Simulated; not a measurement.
# LiTaO3 (R3c): Ta_i (4-fold void), q = +4, part 2 of 2

One charge state (+4) of a self-interstitial in LiTaO3 (R3c), run in a cell of 80 host atoms with 1 Ta put in.

Plane-wave PAW DFT, PBEsol; relaxation and single points of a defect supercell at fixed charge in a uniform background.

So far: The starting structure; Relaxing the atoms, PBEsol.

## 3. Single point on the relaxed structure

Level of this step: plane-wave PAW DFT, PBEsol; single point of a charged defect supercell on the structure relaxed with PBEsol.

The relaxed structure is kept and the sampling changed to a 2×2×2 shifted mesh. This run also reports how far each state near the gap is spread, and the spin density at the nuclei.

The sampling is now a 2×2×2 shifted mesh.

Input file qp4_M1.point/input.yaml:

```yaml
crystal:
  checkpoint: "../qp4_M1.relax.run"
  host: checkpoint
total_charge: 4
basis:
  ecutwfc: 420
  xc_grid: 2
hamiltonian:
  xc: pbesol
kpoints:
  mp_grid: { grid: [2, 2, 2], shift: [0.5, 0.5, 0.5] }
magnetization:
  spin_polarized: true
  initial_magnetization: 1
  spin_locking: { lock_magnetization: hard }
scf:
  occupations: { method: fermi_dirac, width: 0.01 }
  max_iter: 100
output:
  forces: true
  eigenvalues: true
  charged_corrections:
    epsilon: [5.06, 5.06, 5.17]
    static_epsilon: [42.66, 42.66, 37.55]
    defect_position: [0.37181, 0.285581, 0.319469]
  eigenstates: { localisation: true }
  populations: true
  efg: {}
checkpoint:
  read: "../qp4_M1.relax.run"
  write: "../qp4_M1.point.run"
  compress: false
  write_wavefunctions: false
  write_every: 100000
```

Run with:

```sh
dft run input.yaml --threads 4 --pin off --max-ram 14131MiB --backend cpu --events-out ev --progress --plain --runs-dir out
```

Numbers of over 12 decimals in the logs are rounded to 6 here.

The program printed:

```text
[...]
crystal.checkpoint: the structure is that of <dir>, a `relax` run, at its step 10: its result, under pbesol at a charge of 4 e; 81 atoms read, 0 with a starting moment; crystal.structure_sha256 for this input is
Ta: output.efg is read without spin–orbit coupling, which moves field gradients at and beside such atoms by some per cent and up to a factor of two; PAW files take it under magnetization.noncollinear and magnetization.spin_orbit
[...]
Crystal: 81 atoms, lattice volume = 840.170 Å³
Basis set: ecut = 420 eV, 16399 PW (Γ), exchange–correlation on 150×150×150 points (8 copies of the dense FFT grid, shifted against one another)
Bands: 358, of which v1, the nominal top of the filled ones, is band 277 counted from 1 (276 counted from 0)
Symmetry: 1 space group operations
[...]
k-points: 4 of 8 (time reversal used)
[...]
Stability of the state it starts from, as read at its close in the collinear treatment: not read negative (Ritz values of 1 − χ₀K, real part plus size of imaginary part, from 0.99 to 1.2, by its mixing steps under no symmetry); [...]
Starting moments: Σ|m| = 1 μB on 81 of 81 sites; this step starts from the density that it was given
[...]
iter 1 solved again at ethr=5.28e-7 eV; its pass at ethr=3.10e-3 eV (dr2=2.92e-3 eV) is discarded
[...]
SCF iter   7: F=-197019.832131 eV  HF=-197019.832131 eV  |F-HF|=7.28e-9  |Δ(HF+E_count)|=   6.18e-8  Δρ=6.97e-7 (↑6.96e-7 ↓6.97e-7)  dr2=1.75e-8  dr2_m=4.75e-10  M=1.000 μB ∫|m|=1.040 μB  ethr=1.81e-11  ⟨swp⟩=4.5  Hψ=7949  notcnv=0
SCF 1 converged in 7 iterations: F = -197019.832131 eV  dr2 = 1.75e-8
[...]
SCF converged after 7 iterations
[...]
Magnetization: 1.0000 μB (277.0000 up, 276.0000 down)
Absolute magnetization: 1.0448 μB (∫|ρ↑−ρ↓|, with the PAW one-centre terms)
[...]
Per-site moments (μB) at R_I (Å): [(3.442865859843996e-5, 0.806815), (0.00368304, 0.779676), (0.000701785, 0.778465), [... 78 left out ...]
Free energy (F): -197019.832131 eV
[...]
Internal energy: -197019.832131 eV  (E = F + TS)
E sigma→0 (E₀):  -197019.832131 eV
Fermi energy:    11.109902 (↑ 11.450077, ↓ 9.674736) eV
[...]
--- Forces (eV/Å), atoms counted from 1 ---
  atom   1  Li    -0.00572706     0.00150294     0.00517777
  atom   2  Li     0.00222939    -0.00011171    -0.00008045
  [... 1 atom left out ...]
  atom   4  Ta    -0.00032086     0.00658800     0.07648829
  atom   5  O      0.00288932     0.04305210     0.00579145
  [... 3 atoms left out ...]
  atom   9  O     -0.04111100    -0.02038558     0.00589933
  atom  10  O      0.03595282    -0.02155511     0.00723184
  [... 5 atoms left out ...]
  atom  16  O     -0.03502457    -0.03977265     0.03384772
  [... 10 atoms left out ...]
  atom  27  O     -0.01306566     0.05199941     0.02949750
  [... 13 atoms left out ...]
  atom  41  Li    -0.00339048    -0.00519365     0.01337116
  [... 6 atoms left out ...]
  atom  48  O      0.05106942    -0.01428055     0.03228142
  [... 32 atoms left out ...]
  atom  81  Ta    -0.00200781     0.00448807    -0.08985198
  max |Σ_I F_I| component: 1.83e-5 eV/Å
--- PAW observables at the nuclei: V_zz in 10²¹ V/m², potentials from the cell's mean, atoms counted from 1 ---
  [... 2 lines on atoms farther from the defect left out ...]
  atom   2  Li V_zz =    +0.336991   η = 0.0017   by run symmetry: allowed
            electrostatic potential = -174.534124 V   contact ρ = 93.157768 e/Å³   contact ρ_s (e/Å³): all electrons +0.030466, valence +0.030624
  [... 2 lines on atoms farther from the defect left out ...]
  atom   4  Ta V_zz =    -6.734800   η = 0.0033   by run symmetry: allowed
[...]
atom   5  O  V_zz =    +2.434119   η = 0.4447   by run symmetry: allowed
[...]
atom   9  O  V_zz =    +2.424759   η = 0.4433   by run symmetry: allowed
[...]
atom  10  O  V_zz =    +2.427902   η = 0.4414   by run symmetry: allowed
[...]
atom  16  O  V_zz =    +2.916369   η = 0.9463   by run symmetry: allowed
[...]
atom  27  O  V_zz =    +2.917035   η = 0.9474   by run symmetry: allowed
[...]
atom  41  Li V_zz =    -0.086966   η = 0.8916   by run symmetry: allowed
[...]
atom  48  O  V_zz =    +2.924015   η = 0.9408   by run symmetry: allowed
[...]
atom  81  Ta V_zz =    -9.164589   η = 0.0121   by run symmetry: allowed
[...]
F Makov-Payne    = n/a  (the rows are of the electrons' constant alone; dft place-levels tells what screens the charge)
[...]
--- Band table (eV; the first three rows and the last of 8) ---
[...]
[... further k-points left out ...]
--- Löwdin populations: 81 sites ---
  site symbol       q [e]    m [muB]
     0     Li      2.2673     0.0004
     1     Li      2.2874     0.0020
  [... 1 atom left out ...]
     3     Ta     11.4157     0.2550
     4      O      6.7118     0.0328
  [... 3 atoms left out ...]
     8      O      6.7117     0.0327
     9      O      6.7116     0.0329
  [... 5 atoms left out ...]
    15      O      6.7093     0.0178
  [... 10 atoms left out ...]
    26      O      6.7097     0.0178
  [... 13 atoms left out ...]
    40     Li      2.2740     0.0004
  [... 6 atoms left out ...]
    47      O      6.7091     0.0179
  [... 32 atoms left out ...]
    80     Ta     11.5655     0.3670
  spilling = 0.005051 (of n_electrons = 553.000000)
```

It took 3.1 min on 4 threads of Arm Neoverse V2, shared host; peak memory 5.8 GiB.

Reading the cycles: dr2 is the Hartree energy of the density residual (eV), the measure of convergence; HF is the Harris–Foulkes estimate of the energy, which meets the free energy F at convergence.

Under PBEsol at a 2×2×2 shifted mesh the largest force component on this structure is 0.10 eV/Å, so it isn't at rest in these settings.

States next to the filling edge at the first k-point, on the run's own zero (eigenstates.tsv). The participation number counts the atoms that a state is spread over, of 81; bands count from 0.

| spin | band | energy (eV) | occupation | participation | largest share on | share |
| --- | --- | --- | --- | --- | --- | --- |
| down | 270 | 7.910 | 1.00 | 33.2 | O55 | 0.05 |
| down | 271 | 7.944 | 1.00 | 30.9 | O47 | 0.06 |
| down | 272 | 7.955 | 1.00 | 34.4 | O19 | 0.05 |
| down | 273 | 8.001 | 1.00 | 24.0 | O19 | 0.08 |
| down | 274 | 8.033 | 1.00 | 35.6 | O15 | 0.05 |
| down | 275 | 8.040 | 1.00 | 34.0 | O18 | 0.05 |
| down | 276 | 11.291 | 0.00 | 10.4 | Ta81 | 0.22 |
| down | 277 | 12.027 | 0.00 | 25.7 | Ta74 | 0.10 |
| down | 278 | 12.085 | 0.00 | 21.4 | Ta74 | 0.10 |
| down | 279 | 12.132 | 0.00 | 30.3 | Ta54 | 0.06 |
| down | 280 | 12.178 | 0.00 | 31.2 | Ta3 | 0.06 |
| up | 271 | 7.940 | 1.00 | 30.8 | O47 | 0.06 |
| up | 272 | 7.952 | 1.00 | 34.1 | O19 | 0.05 |
| up | 273 | 7.998 | 1.00 | 23.7 | O19 | 0.08 |
| up | 274 | 8.031 | 1.00 | 35.3 | O15 | 0.05 |
| up | 275 | 8.037 | 1.00 | 33.9 | O18 | 0.05 |
| up | 276 | 10.877 | 1.00 | 8.9 | Ta81 | 0.25 |
| up | 277 | 11.997 | 0.00 | 26.4 | Ta74 | 0.09 |
| up | 278 | 12.058 | 0.00 | 20.4 | Ta4 | 0.11 |
| up | 279 | 12.119 | 0.00 | 31.9 | Ta54 | 0.05 |
| up | 280 | 12.162 | 0.00 | 32.9 | Ta3 | 0.05 |
| up | 281 | 12.222 | 0.00 | 16.3 | Ta81 | 0.21 |

Under PBEsol at the first k-point of a 2×2×2 shifted mesh, the highest filled state is spin up, spread over 9 of 81 atoms, and the lowest empty one, 0.41 eV above it, is spin down, spread over 10 of 81 atoms.

Valence electrons by atom (Löwdin), nearest atoms first, with the excess over far atoms of the same element, which can also hold differences between inequivalent host sites (the log counts sites from 0):

| atom | distance from the centre (Å) | electrons | excess |
| --- | --- | --- | --- |
| Ta81 | 0.44 | 11.565 | 0.291 |
| O48 | 1.71 | 6.709 | 0.013 |
| O10 | 1.83 | 6.712 | 0.016 |
| O5 | 1.83 | 6.712 | 0.016 |
| O27 | 2.24 | 6.710 | 0.014 |
| O16 | 2.31 | 6.709 | 0.013 |
| O9 | 2.34 | 6.712 | 0.016 |
| Li2 | 2.51 | 2.287 | 0.018 |

The largest moments in the atoms' spheres: Ta81 0.17, Ta4 0.10, O10 0.03, O5 0.03, O9 0.03, O48 0.02 μB.

Isotropic hyperfine couplings from the contact spin densities (Fermi contact term with core polarisation, no dipolar part), the largest:

| atom | isotope | distance from the centre (Å) | contact spin density (e/Å³) | A (MHz) |
| --- | --- | --- | --- | --- |
| Ta81 | 181Ta | 0.44 | -1.21 | -97.2 |
| Ta4 | 181Ta | 2.61 | -1.03 | -82.5 |
| Ta13 | 181Ta | 3.09 | 0.302 | 24.3 |
| Ta23 | 181Ta | 2.79 | 0.302 | 24.2 |
| Ta43 | 181Ta | 3.53 | 0.302 | 24.2 |
| Li2 | 7Li | 2.51 | 0.0305 | 7.8 |
| Ta73 | 181Ta | 5.54 | 0.0421 | 3.4 |
| Ta33 | 181Ta | 5.17 | -0.0257 | -2.1 |
| Ta63 | 181Ta | 5.43 | -0.0257 | -2.1 |
| Ta53 | 181Ta | 5.60 | -0.0242 | -1.9 |

## 4. Outcome

* charge: +4
* total moment: 1.00 μB, locked in the input
* energy gained in the first finished relaxation of this state as set up: 15.98 eV, from the start as set up
* largest displacement from the places given at the start: 0.67 Å
* neighbours of Ta81: O 2.01, O 2.01, O 2.01, O 2.02, O 2.02, O 2.02 Å
* highest filled state at the first k-point: spin up, spread over 9 of 81 atoms
* lowest empty state at the first k-point: 0.41 eV above it, spin down, spread over 10 of 81 atoms
* largest contact hyperfine coupling: -97 MHz (181Ta, Ta81)

In words: At charge +4 the cell relaxes by 15.98 eV from its start (a figure that depends in part on that start) in its first finished relaxation; after the last one (PBEsol) atoms stand up to 0.67 Å from the places given at the start; at the first k-point the highest filled state is spread over 9 of 81 atoms and the lowest empty one lies 0.41 eV above it. The energy fell by 15.985 eV from the randomly displaced start; against the sites as typed, Li2 ends farthest off, by 0.67 Å, once the mean shift is taken out. Keep in mind: PBEsol makes the gap too small and tends to spread out bound carriers; spin–orbit coupling, which can matter with heavy atoms, is left out; force components of up to 0.10 eV/Å remain in a run at the final settings.

[Logs are printed without paths, hosts, clocks, repeated set-up lines and the standing remarks that a program may print on its own settings, such as how far it seeks lower states.]

[Hosts, paths, dates, database ids (printed as entryN), source tags and the programs' standing remarks are cut or masked in the printed files.]

[A defect's name tells the site on which it was built; relaxed atoms can leave that site.]

[For some hosts the program warned that the k-mesh of the response run may be too coarse for force constants and the static dielectric constant; such warnings are not shown here.]
